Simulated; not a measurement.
**EuO (Fm-3m): phonons up a ladder of methods**

Wanted: the same phonon run on EuO (Fm-3m) at several levels of theory.

Method: DFT PBEsol+U, scalar-relativistic, plane waves, PAW; PAW set soft_1, in the first sound run; inputs show where later runs differ.

### Step 1. The starting structure

Symmetry: Fm-3m, No. 225, cubic system. The conventional cell has a = 5.144 Å, b = 5.144 Å, c = 5.144 Å, α = 90.00°, β = 90.00°, γ = 90.00°. Eu has 6 O at 2.57 Å nearest. Nearest to O lie 6 Eu at 2.57 Å. Farther neighbours and most contacts between anions are not listed.

Structure file:

```cif
data_structure
_symmetry_space_group_name_H-M 'Fm-3m'
_symmetry_Int_Tables_number 225
_cell_length_a 5.1439
_cell_length_b 5.1439
_cell_length_c 5.1439
_cell_angle_alpha 90.000
_cell_angle_beta 90.000
_cell_angle_gamma 90.000
_cell_volume 136.11
loop_
_atom_site_label
_atom_site_type_symbol
_atom_site_symmetry_multiplicity
_atom_site_Wyckoff_symbol
_atom_site_fract_x
_atom_site_fract_y
_atom_site_fract_z
_atom_site_occupancy
Eu1 Eu 4 a 0.00000 0.00000 0.00000 1
O1 O 4 b 0.50000 0.00000 0.00000 1
```

### Step 2. A magnetic order at the starting cell, 2 atoms

Phonons depend on the magnetic state, so simple orders are compared first, at the starting cell. This run starts ferromagnetic.

Contents of input.yaml:

```yaml
crystal:
  lattice:
    - [0.0, 2.57195, 2.57195]
    - [2.57195, 0.0, 2.57195]
    - [2.57195, 2.57195, 0.0]
  atoms:
    - { symbol: Eu, position: [0.0, 0.0, 0.0], spin: 7.0 }
    - { symbol: O, position: [0.5, 0.5, 0.5] }
kpoints:
  mp_grid: { grid: [10, 10, 10] }
hamiltonian:
  xc: pbesol
  hubbard:
    sites: [{ species: Eu, l: f, u_eff: 6.0 }]
    projectors: ortho-atomic
  pseudopotentials: { kind: paw, paw: { folder: soft_1 }, xc_functional: pbe }
scf:
  occupations: { method: gaussian, width: 0.05 }
  max_iter: 100
output:
  forces: true
  stress: true
  eigenvalues: true
  populations: true
magnetization:
  spin_polarized: true
```

The run is started by

```console
$ dft run input.yaml --threads 4 --pin off --max-ram 16384MiB --backend cpu --events-out ev --progress --plain --runs-dir out
```

Numbers of over 12 decimals in the logs are rounded to 6 here.

The log of the run:

```text
Engine: dft, aarch64-unknown-linux-gnu
Pseudopotentials: kind: paw
Pseudopotential: Eu, paw, valence charge 17, recommended cutoff 420 eV (normal), soft_1/Eu.paw
Pseudopotential: O, paw, valence charge 6, recommended cutoff 420 eV (normal), soft_1/O.paw
Functional definition: PBEsol
  exchange = pbesol_x
  correlation = pbesol_c
[...]
k-point 46 ↓: bands = [... 8 lower, 15.3309, 17.2010, 19.0347, 21.6461, 21.8205, 21.9007, 22.0646, 22.0877, ... 6 higher]
Occupation matrices written to <dir>
--- Löwdin populations: 2 sites ---
  site symbol       q [e]    m [muB]
     0     Eu     16.3603     7.1007
     1      O      6.5871    -0.1103
  spilling = 0.002290 (of n_electrons = 23.000000)
[key lines of the parts left out:]
SCF converged after 13 iterations (7 of them in the search for the orbital order of the open f shells)
Magnetization: 7.0000 μB (15.0000 up, 8.0000 down)
Free energy (F): -9228.369735 eV
Fermi energy:    12.478521 eV
P = ⅓ Tr σ = -3.0589 GPa (-30.589 kbar)
```

Wall time 4.3 s (4 threads of Arm Neoverse V1, shared host); peak memory 0.4 GiB; 13 s of CPU time.

Numbers from this step:

| Item | Value |
| --- | --- |
| magnetization | 7.000 μB |
| absolute magnetization | 7.208 μB |
| site moments | 6.753, -0.09009 μB |
| pressure | -3.059 GPa |
| volume per atom | 17.01 Å³ |
| gap on the k-mesh | 0.03410 eV |
| gap by spin | 0.03410, 3.315 eV |
| direct gap on mesh | 0.2743 eV |

The cell carries a net spin moment of 7.00 μB and an absolute one of 7.21 μB.

### Step 3. A magnetic order at the starting cell, 4 atoms

Phonons depend on the magnetic state, so simple orders are compared first, at the starting cell. This run starts antiferromagnetic, q = (0.5, 0.5, 0.5).

System of this step: EuO (Fm-3m). The structure is cubic, space group Fm-3m (No. 225). The conventional cell has a = 5.144 Å, b = 5.144 Å, c = 5.144 Å, α = 90.00°, β = 90.00°, γ = 90.00°. Eu has 6 O at 2.57 Å nearest. O has 6 Eu at 2.57 Å nearest. Farther neighbours and most contacts between anions are not listed.

input.yaml, the sections that differ from step 2:

```yaml
crystal:
  lattice:
    - [2.57195, 0.0, -2.57195]
    - [2.57195, -2.57195, 0.0]
    - [-2.57195, -2.57195, -5.1439]
  atoms:
    - { symbol: Eu, position: [0.0, 0.5, 0.5], spin: -7.0 }
    - { symbol: Eu, position: [0.0, 0.0, 0.0], spin: 7.0 }
    - { symbol: O, position: [0.5, 0.25, 0.75] }
    - { symbol: O, position: [0.5, 0.75, 0.25] }
# kpoints, hamiltonian, scf, output, magnetization: as in step 2
```

The log of the run:

```text
[...]
Crystal: 4 atoms, lattice volume = 68.053 Å³
Basis set: ecut = 420 eV, 1297 PW (Γ), exchange–correlation on 50×50×90 points (8 copies of the dense FFT grid, shifted against one another)
Bands: 39, of which v1, the nominal top of the filled ones, is band 23 counted from 1 (22 counted from 0)
Symmetry: 12 space group operations
[...]
k-point 115 ↓: bands = [... 19 lower, 11.6594, 11.6841, 11.7108, 11.7668, 15.2756, 15.3396, 17.0464, 17.6071, ... 12 higher]
Occupation matrices written to <dir>
--- Löwdin populations: 4 sites ---
  site symbol       q [e]    m [muB]
     0     Eu     16.3555    -7.0134
     1     Eu     16.3555     7.0134
     2      O      6.5910    -0.0000
     3      O      6.5910    -0.0000
  spilling = 0.002327 (of n_electrons = 46.000000)
[key lines of the parts left out:]
SCF converged after 14 iterations (8 of them in the search for the orbital order of the open f shells)
Magnetization: 0.0000 μB (23.0000 up, 23.0000 down)
Free energy (F): -18456.691229 eV
Fermi energy:    12.533435 eV
P = ⅓ Tr σ = -2.5630 GPa (-25.630 kbar)
```

Run time: 26 s. Hardware: 4 threads; peak memory 0.92 GiB.

At this level the gap is 0.75 eV on the k-mesh of the self-consistent run, which can miss the band edges. The cell carries a net spin moment of 0.00 μB and an absolute one of 14.06 μB, so the moments cancel.

### Step 4. A magnetic order at the starting cell, 4 atoms (run 2)

Phonons depend on the magnetic state, so simple orders are compared first, at the starting cell. This run starts antiferromagnetic, q = (0.5, 0.5, 0).

input.yaml, the sections that differ from step 3:

```yaml
crystal:
  lattice:
    - [2.57195, -2.57195, 0.0]
    - [-2.57195, -2.57195, 0.0]
    - [0.0, 0.0, -5.1439]
  atoms:
    - { symbol: Eu, position: [0.5, 0.5, 0.5], spin: -7.0 }
    - { symbol: Eu, position: [0.0, 0.0, 0.0], spin: 7.0 }
    - { symbol: O, position: [0.5, 0.5, 0.0] }
    - { symbol: O, position: [0.0, 0.0, 0.5] }
kpoints:
  mp_grid: { grid: [8, 8, 6] }
# hamiltonian, scf, output, magnetization: as in step 3
```

The log of the run:

```text
[...]
Crystal: 4 atoms, lattice volume = 68.053 Å³
Basis set: ecut = 420 eV, 1297 PW (Γ), exchange–correlation on 50×50×72 points (8 copies of the dense FFT grid, shifted against one another)
Bands: 39, of which v1, the nominal top of the filled ones, is band 23 counted from 1 (22 counted from 0)
Symmetry: 16 space group operations
[...]
k-point 59 ↓: bands = [... 19 lower, 11.6624, 11.7177, 11.7346, 11.8295, 15.5178, 15.5178, 16.3398, 16.3398, ... 12 higher]
Occupation matrices written to <dir>
--- Löwdin populations: 4 sites ---
  site symbol       q [e]    m [muB]
     0     Eu     16.3562    -6.9936
     1     Eu     16.3562     6.9936
     2      O      6.5904    -0.0370
     3      O      6.5904     0.0370
  spilling = 0.002321 (of n_electrons = 46.000000)
[key lines of the parts left out:]
SCF converged after 14 iterations (8 of them in the search for the orbital order of the open f shells)
Magnetization: 0.0000 μB (23.0000 up, 23.0000 down)
Free energy (F): -18456.688486 eV
Fermi energy:    12.609331 eV
P = ⅓ Tr σ = -2.5898 GPa (-25.898 kbar)
```

Run time: 15 s. Hardware: 4 threads; peak memory 0.6 GiB; 57 s of CPU time.

The cell carries a net spin moment of 0.00 μB and an absolute one of 14.03 μB, so the moments cancel.

### Step 5. The series together

Times are for 4 threads of Arm Neoverse V1, shared host. The runs compared:

```tsv
no.	k-mesh	magnetization (μB)	absolute magnetization (μB)	pressure (GPa)	gap on the k-mesh (eV)	direct gap on mesh (eV)	time	memory (GiB)
1	10×10×10	7.000	7.208	-3.059	0.03410	0.2743	4.3 s	0.40
2	10×10×10	0	14.06	-2.563	0.7482	0.8716	26 s	0.92
3	8×8×6	0	14.03	-2.590	0.5509	0.5509	15 s	0.60
```

### Step 6. The orders compared

An antiferromagnetic start is carried into the relaxation if it ends more than 3 meV per atom below the ferromagnetic start.

Numbers from this step:

| Item | Value |
| --- | --- |
| start carried on | ferromagnetic |

Orders, by row:

```tsv
starting order	atoms	energy from the first start (meV/atom)	largest moment (μB)	gap on mesh (eV)	net moment of the cell (μB)	order kept
ferromagnetic	2	0	6.75	0.03	7	yes
antiferromagnetic, q = (0.5, 0.5, 0.5)	4	12	6.74	0.75	0	yes
antiferromagnetic, q = (0.5, 0.5, 0)	4	12.7	6.74	0.55	0	yes
```

The start carried on is the ferromagnetic one.

### Step 7. Relaxation

Harmonic phonons are second derivatives at a point where the forces vanish, and they are wanted at zero stress, so atoms and cell are relaxed first.

System of this step: EuO (Fm-3m). Symmetry: Fm-3m, No. 225, cubic system. The conventional cell has a = 5.144 Å, b = 5.144 Å, c = 5.144 Å, α = 90.00°, β = 90.00°, γ = 90.00°. Eu has 6 O at 2.57 Å nearest. O has 6 Eu at 2.57 Å nearest. Farther neighbours and most contacts between anions are not listed.

input.yaml, the sections that differ from step 4:

```yaml
crystal:
  lattice:
    - [0.0, 2.57195, 2.57195]
    - [2.57195, 0.0, 2.57195]
    - [2.57195, 2.57195, 0.0]
  atoms:
    - { symbol: Eu, position: [0.0, 0.0, 0.0], spin: 7.43 }
    - { symbol: O, position: [0.5, 0.5, 0.5] }
kpoints:
  mp_grid: { grid: [14, 14, 14] }
scf:
  occupations: { method: gaussian, width: 0.1 }
relax:
  adjacent_minimum: "off"
  f_tol: 0.005
  max_steps: 80
  cell: { stress_tol: 0.05 }
# hamiltonian, output, magnetization: as in step 4
```

The log of the run:

```text
[...]
Crystal: 2 atoms, lattice volume = 34.027 Å³
Basis set: ecut = 420 eV, 645 PW (Γ), exchange–correlation on 50×50×50 points (8 copies of the dense FFT grid, shifted against one another)
Bands: 20, of which v1, the nominal top of the filled ones, is band 12 counted from 1 (11 counted from 0)
Symmetry: 48 space group operations
[...]
k-points: 104 of 2744
[...]
Starting moments: Σ|m| = 7.43 μB on 1 of 2 sites
[...]
SCF iter   1: F=—  HF=-9227.313601 eV  |F-HF|=—  |Δ(HF+E_count)|=         —  Δρ=2.99e-1 (↑2.99e-1 ↓2.29e-1)  dr2=6.31e0  dr2_m=2.07e1  M=7.000 μB ∫|m|=7.231 μB  β_m=1.00  ethr=3.10e-3  ⟨swp⟩=5.4  Hψ=17499  notcnv=0
[...]
SCF iter   4: F=—  HF=-9225.900142 eV  |F-HF|=—  |Δ(HF+E_count)|=    2.38e0  Δρ=6.00e-3 (↑6.00e-3 ↓5.72e-3)  dr2=9.65e-3  dr2_m=5.84e-3  M=7.000 μB ∫|m|=7.208 μB  β_m=0.30  ethr=6.24e-4  ⟨swp⟩=3.3  Hψ=9756  notcnv=0  defer=302
[...]
spin-set hold released at iteration 4 (site moments contracting): the magnetisation degrees of freedom join the quasi-Newton model from the next iteration; the mixer history was flushed
SCF iter   5: F=—  HF=-9227.274106 eV  |F-HF|=—  |Δ(HF+E_count)|=    1.37e0  Δρ=6.75e-3 (↑3.13e-3 ↓6.75e-3)  dr2=1.19e-2  dr2_m=4.50e-3  M=7.000 μB ∫|m|=7.204 μB  β_m=0.65  ethr=4.20e-5  ⟨swp⟩=2.6  Hψ=8368  notcnv=0  defer=314
[...]
SCF iter  14: F=-9228.369908 eV  HF=-9228.369908 eV  |F-HF|=5.46e-12  |Δ(HF+E_count)|=  9.09e-12  Δρ=1.35e-7 (↑1.35e-7 ↓6.71e-8)  dr2=2.81e-12  dr2_m=2.56e-12  M=7.000 μB ∫|m|=7.208 μB  ethr=2.50e-12  ⟨swp⟩=1.6  Hψ=11142  notcnv=0
SCF 1 converged in 14 iterations: F = -9228.369908 eV  dr2 = 2.81e-12
[...]
relax step   1: F+E_penalty+E_count = -9228.36990753 eV  Δ(F+E_penalty+E_count) = +0.000e0 eV  max|allowed force component| = 8.382e-30 eV/Å  Δτ_max = 0.0000 Å  P = -3.063 GPa  Ω = 34.027 Å³  (14 SCF iters, dr2 threshold 1.00e-7 eV, accepted)
Crystal: 2 atoms, lattice volume = 31.870 Å³
Basis set: ecut = 420 eV, 609 PW (Γ), exchange–correlation on 50×50×50 points (8 copies of the dense FFT grid, shifted against one another)
[...]
Starting moments: Σ|m| = 7.43 μB on 1 of 2 sites; this step starts from the density that it was given
[...]
SCF iter   7: F=-9228.374973 eV  HF=-9228.374973 eV  |F-HF|=1.46e-8  |Δ(HF+E_count)|=   1.23e-6  Δρ=9.35e-6 (↑8.43e-6 ↓9.35e-6)  dr2=4.85e-8  dr2_m=8.19e-9  M=7.000 μB ∫|m|=7.219 μB  ethr=8.70e-10  ⟨swp⟩=4.6  Hψ=20324  notcnv=0
the search or the solves at the SCF's close seem to have found levels that the self-consistency loop had missed (the run counts 1). By its estimate they hold under 1e-12 electrons; where the run keeps them, the occupations were computed again with them
SCF 2 converged in 7 iterations: F = -9228.374973 eV  dr2 = 4.85e-8
relax step   2: F+E_penalty+E_count = -9228.37497333 eV  Δ(F+E_penalty+E_count) = -5.066e-3 eV  max|allowed force component| = 5.391e-30 eV/Å  Δτ_max = 0.0000 Å  P = +3.348 GPa  Ω = 31.870 Å³  energy of the carried Pulay correction = +4.647e-3 eV  (7 SCF iters, dr2 threshold 2.00e-7 eV, accepted)
Crystal: 2 atoms, lattice volume = 32.961 Å³
[...]
SCF iter   7: F=-9228.383110 eV  HF=-9228.383110 eV  |F-HF|=1.03e-8  |Δ(HF+E_count)|=   3.52e-7  Δρ=6.79e-6 (↑6.79e-6 ↓5.11e-6)  dr2=1.53e-8  dr2_m=5.47e-9  M=7.000 μB ∫|m|=7.213 μB  ethr=8.70e-10  ⟨swp⟩=6.2  Hψ=18369  notcnv=0
SCF 3 converged in 7 iterations: F = -9228.383110 eV  dr2 = 1.53e-8
relax step   3: F+E_penalty+E_count = -9228.38311020 eV  Δ(F+E_penalty+E_count) = -8.137e-3 eV  max|allowed force component| = 4.667e-30 eV/Å  Δτ_max = 0.0000 Å  P = -0.156 GPa  Ω = 32.961 Å³  energy of the carried Pulay correction = +2.259e-3 eV  (7 SCF iters, dr2 threshold 2.00e-7 eV, accepted)
[...]
relax step   4: F+E_penalty+E_count = -9228.38324350 eV  Δ(F+E_penalty+E_count) = -1.333e-4 eV  max|allowed force component| = 4.865e-29 eV/Å  Δτ_max = 0.0000 Å  P = -0.006 GPa  Ω = 32.911 Å³  energy of the carried Pulay correction = +2.367e-3 eV  (5 SCF iters, dr2 threshold 6.11e-8 eV, accepted)
[...]
relax step   5: F+E_penalty+E_count = -9228.38118658 eV  Δ(F+E_penalty+E_count) = +2.057e-3 eV  max|allowed force component| = 6.797e-29 eV/Å  Δτ_max = 0.0000 Å  P = -0.099 GPa  Ω = 32.911 Å³  stress off target by 9.95e-2 GPa  SCF on the basis re-selected at this cell (its energy is not comparable with the rows above)  (7 SCF iters)
[...]
relax step   6: F+E_penalty+E_count = -9228.38126853 eV  Δ(F+E_penalty+E_count) = -8.195e-5 eV  max|allowed force component| = 8.086e-30 eV/Å  Δτ_max = 0.0000 Å  P = -0.002 GPa  Ω = 32.878 Å³  energy of the carried Pulay correction = +7.146e-5 eV  (6 SCF iters, dr2 threshold 2.47e-8 eV, accepted)
[...]
SCF iter   4: F=-9228.381220 eV  HF=-9228.381220 eV  |F-HF|=3.64e-12  |Δ(HF+E_count)|=  5.64e-11  Δρ=2.24e-7 (↑2.24e-7 ↓1.21e-7)  dr2=7.91e-12  dr2_m=4.24e-12  M=7.000 μB ∫|m|=7.214 μB  ethr=1.00e-12  ⟨swp⟩=6.1  Hψ=20837  notcnv=0
SCF 7 converged in 4 iterations: F = -9228.381220 eV  dr2 = 7.91e-12
relax step   7: F+E_penalty+E_count = -9228.38122007 eV  Δ(F+E_penalty+E_count) = +4.846e-5 eV  max|allowed force component| = 1.012e-29 eV/Å  Δτ_max = 0.0000 Å  P = -0.004 GPa  Ω = 32.878 Å³  stress off target by 3.58e-3 GPa  SCF on the basis re-selected at this cell (its energy is not comparable with the rows above)  (4 SCF iters)
[...]
SCF converged after 4 iterations
Magnetization: 7.0000 μB (15.0000 up, 8.0000 down)
Absolute magnetization: 7.2135 μB (∫|ρ↑−ρ↓|, with the PAW one-centre terms)
[...]
Per-site moments (μB) at R_I (Å): [(6.734163, 1.048852), (-0.092195, 1.048852)]
Free energy (F): -9228.381220 eV
[...]
Internal energy: -9228.380904 eV  (E = F + TS)
E sigma→0 (E₀):  -9228.381062 eV
Entropy (-TS):   -0.000316 eV (-0.158 meV/atom)
Fermi energy:    13.078427 eV
[...]
--- Stress (GPa, compression-positive) ---
       -0.003584      -0.000000      -0.000000
       -0.000000      -0.003584      -0.000000
       -0.000000      -0.000000      -0.003584
  P = ⅓ Tr σ = -0.0036 GPa (-0.036 kbar)
--- Band table (eV; the first three rows and the last of 208) ---
  k-point 0 ↑: bands = [... 8 lower, 11.7682, 12.2576, 12.2576, 12.2576, 13.0621, 13.0621, 13.0621, 14.0812, ... 4 higher]
  k-point 1 ↑: bands = [... 8 lower, 11.7743, 12.2364, 12.2364, 12.2581, 12.9394, 12.9904, 12.9904, 14.3886, ... 4 higher]
  k-point 2 ↑: bands = [... 8 lower, 11.7923, 12.1824, 12.1824, 12.2596, 12.7253, 12.8150, 12.8150, 15.1128, ... 4 higher]
  k-point 103 ↓: bands = [... 8 lower, 16.1105, 17.5064, 19.8085, 22.2946, 22.3819, 22.4404, 22.7860, 22.8009, ... 4 higher]
Occupation matrices written to <dir>
--- Relaxed structure (5 steps of the walk, 5 accepted, 2 SCFs on fresh bases) ---
  F+E_penalty+E_count = -9228.38122007 eV   max|allowed force component| = 1.012e-29 eV/Å   (the final SCF, on the basis selected at the relaxed cell)
  cell:  # Å, volume = 32.8776 Å³
    - [0, 2.542671, 2.542671]
    - [2.542671, 0, 2.542671]
    - [2.542671, 2.542671, 0]
  atoms:
    - { symbol: Eu, position: [0, 0, 0] }
    - { symbol: O, position: [0.5, 0.5, 0.5] }
--- Löwdin populations: 2 sites ---
  site symbol       q [e]    m [muB]
     0     Eu     16.3831     7.1040
     1      O      6.5663    -0.1137
  spilling = 0.002203 (of n_electrons = 23.000000)
```

It took 17 s on 4 threads; peak memory 0.46 GiB.

Step by step:

```tsv
step	energy less that of the first step (eV)	largest force component (eV/Å)	pressure (GPa)	volume (Å³)
1	0.0000	0.0000	-3.06	34.03
2	-0.0051	0.0000	3.35	31.87
3	-0.0132	0.0000	-0.16	32.96
4	-0.0133	0.0000	-0.01	32.91
5*	-0.0113	0.0000	-0.10	32.91
6	-0.0114	0.0000	0.00	32.88
7*	-0.0113	0.0000	0.00	32.88
```

Relaxation steps marked * repeat the geometry before them on a plane-wave basis chosen anew for their cell, so energy and pressure can jump there.

Forces are held to the 48 operations that the run works with; a distortion that breaks them can't arise in this run.

```tsv
conventional cell, symmetrised	before	after	change
a (Å)	5.144	5.085	-1.1 %
b (Å)	5.144	5.085	-1.1 %
c (Å)	5.144	5.085	-1.1 %
volume (Å³/atom)	17.01	16.44	-3.4 %
```

The relaxed structure:

```
Eu O
1.0
     0.00000    2.54267    2.54267
     2.54267    0.00000    2.54267
     2.54267    2.54267    0.00000
Eu O
1 1
Direct
  0.00000 0.00000 0.00000
  0.50000 0.50000 0.50000
```

This step gave:

```yaml
absolute_magnetization: 7.214 μB
site_moments: 6.734, -0.09220 μB
pressure: -0.003584 GPa
volume_per_atom: 16.44 Å³
gap_on_the_k_mesh: 0 eV
```

In this step the volume went from 17.01 to 16.44 Å³/atom.

### Step 8. Tight relaxation

Phonons need a cell at rest on their own settings, so the relaxation is repeated with tight tolerances on forces and stress, using the mesh and the filling of the phonon run that follows.

input.yaml, the sections that differ from step 7:

```yaml
crystal:
  lattice:
    - [0.0, 2.5426710015, 2.5426710015]
    - [2.5426710015, 0.0, 2.5426710015]
    - [2.5426710015, 2.5426710015, 0.0]
  atoms:
    - { symbol: Eu, position: [0.0, 0.0, 0.0], spin: 7.41 }
    - { symbol: O, position: [0.5, 0.5, 0.5] }
kpoints:
  mp_grid: { grid: [16, 16, 16] }
scf:
  occupations: { method: gaussian, width: 0.15 }
relax:
  adjacent_minimum: "off"
  f_tol: 0.001
  max_steps: 60
  cell: { stress_tol: 0.01 }
# hamiltonian, output, magnetization: as in step 7
```

The log of the run:

```text
[...]
Crystal: 2 atoms, lattice volume = 32.878 Å³
Basis set: ecut = 420 eV, 645 PW (Γ), exchange–correlation on 50×50×50 points (8 copies of the dense FFT grid, shifted against one another)
Bands: 20, of which v1, the nominal top of the filled ones, is band 12 counted from 1 (11 counted from 0)
Symmetry: 48 space group operations
[...]
cell:  # Å, volume = 32.8737 Å³
    - [0, 2.542570, 2.542570]
    - [2.542570, 0, 2.542570]
    - [2.542570, 2.542570, 0]
  atoms:
    - { symbol: Eu, position: [0, 0, 0] }
    - { symbol: O, position: [0.5, 0.5, 0.5] }
--- Löwdin populations: 2 sites ---
  site symbol       q [e]    m [muB]
     0     Eu     16.3832     7.1041
     1      O      6.5661    -0.1138
  spilling = 0.002202 (of n_electrons = 23.000000)
[key lines of the parts left out:]
SCF converged after 3 iterations
Magnetization: 7.0000 μB (15.0000 up, 8.0000 down)
Free energy (F): -9228.381394 eV
Fermi energy:    13.122832 eV
P = ⅓ Tr σ = -0.0004 GPa (-0.004 kbar)
```

It took 14 s on 4 threads; peak memory 0.5 GiB.

Little changed from the start: no atom moved by 0.005 Å and no cell edge by 0.1 %.

Numbers from this step:

| Item | Value |
| --- | --- |
| site moments | 6.734, -0.09227 μB |
| pressure | -4.43e-4 GPa |

The forces vanish by symmetry and the pressure is 0.000 GPa, within the tolerances set. The cell now holds 16.44 Å³/atom.

(Continued in part 2 of 3.)

[Logs are printed without paths, hosts, clocks, repeated set-up lines and the standing remarks that a program may print on its own settings, such as how far it seeks lower states.]

[Hosts, paths, dates, database ids (printed as entryN), source tags and the programs' standing remarks are cut or masked in the printed files.]
